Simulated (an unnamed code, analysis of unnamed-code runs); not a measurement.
# Capture and optical transitions at V_H in MgH2 (P4_2/mnm) (+1/0), part 2 of 2

How strongly does a change of charge at V_H couple to the lattice of MgH2 (P4_2/mnm)? We take a cell of 144 host atoms with 1 H taken out, with the states relaxed beforehand.

unnamed code; plane-wave PAW DFT, PBEsol; two charge states of a defect supercell on the line between their minima, with what follows for optical transitions and capture.

So far. Step 4 (Configuration-coordinate diagram): ΔQ = 2.936 amu½ Å, ΔR = 0.777 Å, so the mode's mass is 14.3 amu. Point groups read at 0.1 Å tolerance: 1 (lower state), 1 (upper state). Step 7 (The coupling): The largest couplings of the defect level to single states of the window: c2 (+1.49 eV) 0.035, v3 (-2.23 eV) 0.023, c6 (+2.15 eV) 0.013, c8 (+2.55 eV) 0.012, v8 (-2.50 eV) 0.011.

### 8. Masses of the carriers

A charged centre draws or repels the carrier, by a factor that depends on its mass.

Contents of masses/input.yaml:

```yaml
crystal:
  lattice:
    - [4.4771851529, 0.0, 0.0]
    - [0.0, 4.4771851529, 0.0]
    - [0.0, 0.0, 3.0077406997]
  atoms:
    - { symbol: Mg, position: [0.5, 0.5, 0.5] }
    - { symbol: Mg, position: [0.0, 0.0, 0.0] }
    - { symbol: H, position: [0.6955437503, 0.6955437503, 0.0] }
    - { symbol: H, position: [0.8044562497, 0.1955437503, 0.5] }
    - { symbol: H, position: [0.3044562497, 0.3044562497, 0.0] }
    - { symbol: H, position: [0.1955437503, 0.8044562497, 0.5] }
basis:
  ecutwfc: 420
  xc_grid: 2
hamiltonian:
  xc: pbesol
kpoints:
  mp_grid: { grid: [6, 6, 9] }
scf:
  occupations: { method: fixed }
  n_extra_bands: 6
  self_checks: high
output:
  eigenstates:
    kpoints:
      - [0.153646, 0.15625, -0.067708]
      - [0.17502298, 0.15625, -0.067708]
      - [0.13226902, 0.15625, -0.067708]
      - [0.153646, 0.17762698, -0.067708]
      - [0.153646, 0.13487302, -0.067708]
      - [0.153646, 0.15625, -0.0533471]
      - [0.153646, 0.15625, -0.0820689]
      - [0.398438, 0.398438, -0.5]
      - [0.41981498, 0.398438, -0.5]
      - [0.37706102, 0.398438, -0.5]
      - [0.398438, 0.41981498, -0.5]
      - [0.398438, 0.37706102, -0.5]
      - [0.398438, 0.398438, -0.4856391]
      - [0.398438, 0.398438, -0.5143609]
checkpoint:
  read: "../edges.run"
```

Command:

```console
$ dft run input.yaml --threads 4 --pin off --max-ram 7536MiB --backend cpu --events-out ev --progress --plain --runs-dir out
```

The job ended after 0.75 s (4 threads of Intel Xeon Platinum 8259CL at 2.50GHz (Skylake/Cascade Lake), shared host; peak memory 0.44 GiB; 2.1 s of CPU time).

Second differences of the edge levels at 0.03 Å⁻¹, averaged as inverse masses over directions and degenerate bands, give 0.47 mₑ for electrons and 0.95 mₑ for holes (no spin–orbit coupling). They enter the Sommerfeld factor and the thermal velocity alone.

### 9. Capture of an electron, charge +1 to 0

The curves, the energy released (gap less level) and the coupling give the rate of capture by emission of many phonons. The lines are broadened by 0.8 of the final state's quantum from a parabola through all points (the command fits its own curves, starred points included); the degeneracy counts equivalent final structures from the two point groups; the ions beyond the cell enter as one more mode, at the host's longitudinal optical energy from its linear-response run.

Contents of cc1.electron.yaml:

```yaml
curves:
  runs:
    initial: [cc1.qp1.lm0.4.run, cc1.qp1.l0.run, cc1.qp1.l0.5.run, cc1.qp1.l1.run, cc1.qp1.l1.4.run]
    final: [cc1.q0_M1.lm0.4.run, cc1.q0_M1.l0.run, cc1.q0_M1.l0.5.run, cc1.q0_M1.l1.run, cc1.q0_M1.l1.4.run]
    polar_host:
      electronic_epsilon: 4.18
      static_epsilon: 10.63
      phonon_energy: "134.9 meV"
energy_released: "1.030 eV"
coupling: 0.0245
coupling_at: final
degeneracy: 1
carrier:
  effective_mass: 0.473
  charge_ratio: -1
  epsilon: 10.63
temperatures: [100, 200, 250, 300, 350, 500]
broadening: "19.2 meV"
```

Command:

```console
$ dft capture-carriers cc1.electron.yaml
```

It took 0.46 s on 4 threads.

The same call with one choice changed, at 300 K:

```tsv
change	C (cm³/s)	ratio to the first
none	9.44e-07	1
a broadening of 0.1 phonon quanta (wrong on purpose)	1.71e-07	0.18
1.230 eV released, off the level's value on purpose (wrong on purpose)	3.77e-07	0.40
a broadening of 1.2 phonon quanta	9.43e-07	1.00
```

The fitted parabolas miss points or take in starred ones, and a rate that needs many phonons depends steeply on them.

### 10. Capture of a hole, charge 0 to +1

The curves, the energy released (the level) and the coupling give the rate of capture by emission of many phonons. The lines are broadened by 0.8 of the final state's quantum from a parabola through all points (the command fits its own curves, starred points included); the degeneracy counts equivalent final structures from the two point groups; the ions beyond the cell enter as one more mode, at the host's longitudinal optical energy from its linear-response run.

Contents of cc1.hole.yaml:

```yaml
curves:
  runs:
    initial: [cc1.q0_M1.lm0.4.run, cc1.q0_M1.l0.run, cc1.q0_M1.l0.5.run, cc1.q0_M1.l1.run, cc1.q0_M1.l1.4.run]
    final: [cc1.qp1.lm0.4.run, cc1.qp1.l0.run, cc1.qp1.l0.5.run, cc1.qp1.l1.run, cc1.qp1.l1.4.run]
    polar_host:
      electronic_epsilon: 4.18
      static_epsilon: 10.63
      phonon_energy: "134.9 meV"
energy_released: "2.443 eV"
coupling: 0.0164
coupling_at: initial
degeneracy: 1
carrier:
  effective_mass: 0.954
  charge_ratio: 0
  epsilon: 10.63
temperatures: [77, 100, 200, 250, 300, 500]
broadening: "22.1 meV"
```

Command:

```console
$ dft capture-carriers cc1.hole.yaml
```

Elapsed: 0.51 s, on 4 threads.

The same call with one choice changed, at 300 K:

```tsv
change	C (cm³/s)	ratio to the first
none	7.41e-12	1
a broadening of 0.5 phonon quanta	7.35e-12	0.99
the coupling taken at the final minimum (wrong on purpose)	7.67e-11	10
a broadening of 0.1 phonon quanta (wrong on purpose)	7.27e-12	0.98
```

The fitted parabolas miss points or take in starred ones, and a rate that needs many phonons depends steeply on them.

### 11. Summary of results

```yaml
level_plus_1_over_0_above_the_valence_top: 2.44 eV
delta_q: 2.94 amu½ Å
relaxation_energy_of_charge_plus_1: 0.78 eV
relaxation_energy_of_charge_0: 0.67 eV
effective_phonon_of_charge_0: 26 meV
huang_rhys_factor_of_charge_0: 26.1
vertical_level_plus_1_to_0: 3.35 eV above the valence top
vertical_level_0_to_plus_1: 1.40 eV above the valence top
coupling_to_the_filled_band_states_v2_v3: 0.016 eV amu⁻½ Å⁻¹
coupling_to_the_empty_band_states_c1_c2: 0.025 eV amu⁻½ Å⁻¹
```

A change of charge +1/0 moves the atoms by ΔQ = 2.94 amu½ Å and the cell's lattice takes up 0.78 eV (charge +1) and 0.67 eV (charge 0). From the lower to the upper state's minimum the largest moves are 0.29 to 0.31 Å, by 3 Mg atoms, 1.9 to 2.0 Å from the defect's centre. From the cell's curves alone, an electron falling from the conduction bottom emits at 0.36 eV, and lifting it back takes 1.82 eV. For 0 to +1, the corrected one-particle levels (2.15 and 0.84 eV) miss the vertical level from total energies (1.40 eV) by up to 0.75 eV; PBEsol's curvature in the occupation and the error of the finite-size corrections both go into that miss. With the corrections the emission is 0.12 eV, not 0.36: the difference comes from what the ions beyond the cell would take up later and the corrections and alignments at the two structures. The electron coefficient changes by a factor of 1.00 with a broadening of 1.2 phonon quanta. The command's parabolas miss the computed points by half a phonon quantum or more, or take in starred points, so crossing and rate of the electron are rough. Capture of an electron releases 1.03 eV; the fitted curves cross only beyond the computed points (the host's polar mode, which takes up energy too, isn't in these curves), and C is 9.4e-07 cm³/s at 300 K: an efficient trap (1e-9 cm³/s and more). The hole coefficient changes by a factor of 0.99 with a broadening of 0.5 phonon quanta. The command's parabolas miss the computed points by half a phonon quantum or more, or take in starred points, so crossing and rate of the hole are rough. Capture of a hole releases 2.44 eV; the fitted curves cross only beyond the computed points (the host's polar mode, which takes up energy too, isn't in these curves), and C is 7.4e-12 cm³/s at 300 K: weak for a trap, but above radiative capture (about 1e-13 cm³/s). One coordinate stands for all modes. Where the curves cross high up or not at all, a rate falls steeply with the energy released, so the functional's gap error can move it by orders of magnitude. Ions beyond the cell can't answer the change of charge, so relaxation energies and S on the line, which come from uncorrected cell energies, are too small in ionic hosts, in small cells by a factor that can pass two. The runs told in this session's steps took 12 min of wall time together, on 4 threads. Keep in mind: sampling at the zone centre alone can move energies of charged and open-shell states by tenths of an eV or more in cells of this size; PBEsol makes the gap too small and tends to spread out bound carriers.

[Logs are printed without paths, hosts, clocks, repeated set-up lines and the standing remarks that a program may print on its own settings, such as how far it seeks lower states.]

[Hosts, paths, dates, database ids (printed as entryN), source tags and the programs' standing remarks are cut or masked in the printed files.]

[For some hosts the program warned that the k-mesh of the response run may be too coarse for force constants and the static dielectric constant; such warnings are not shown here.]
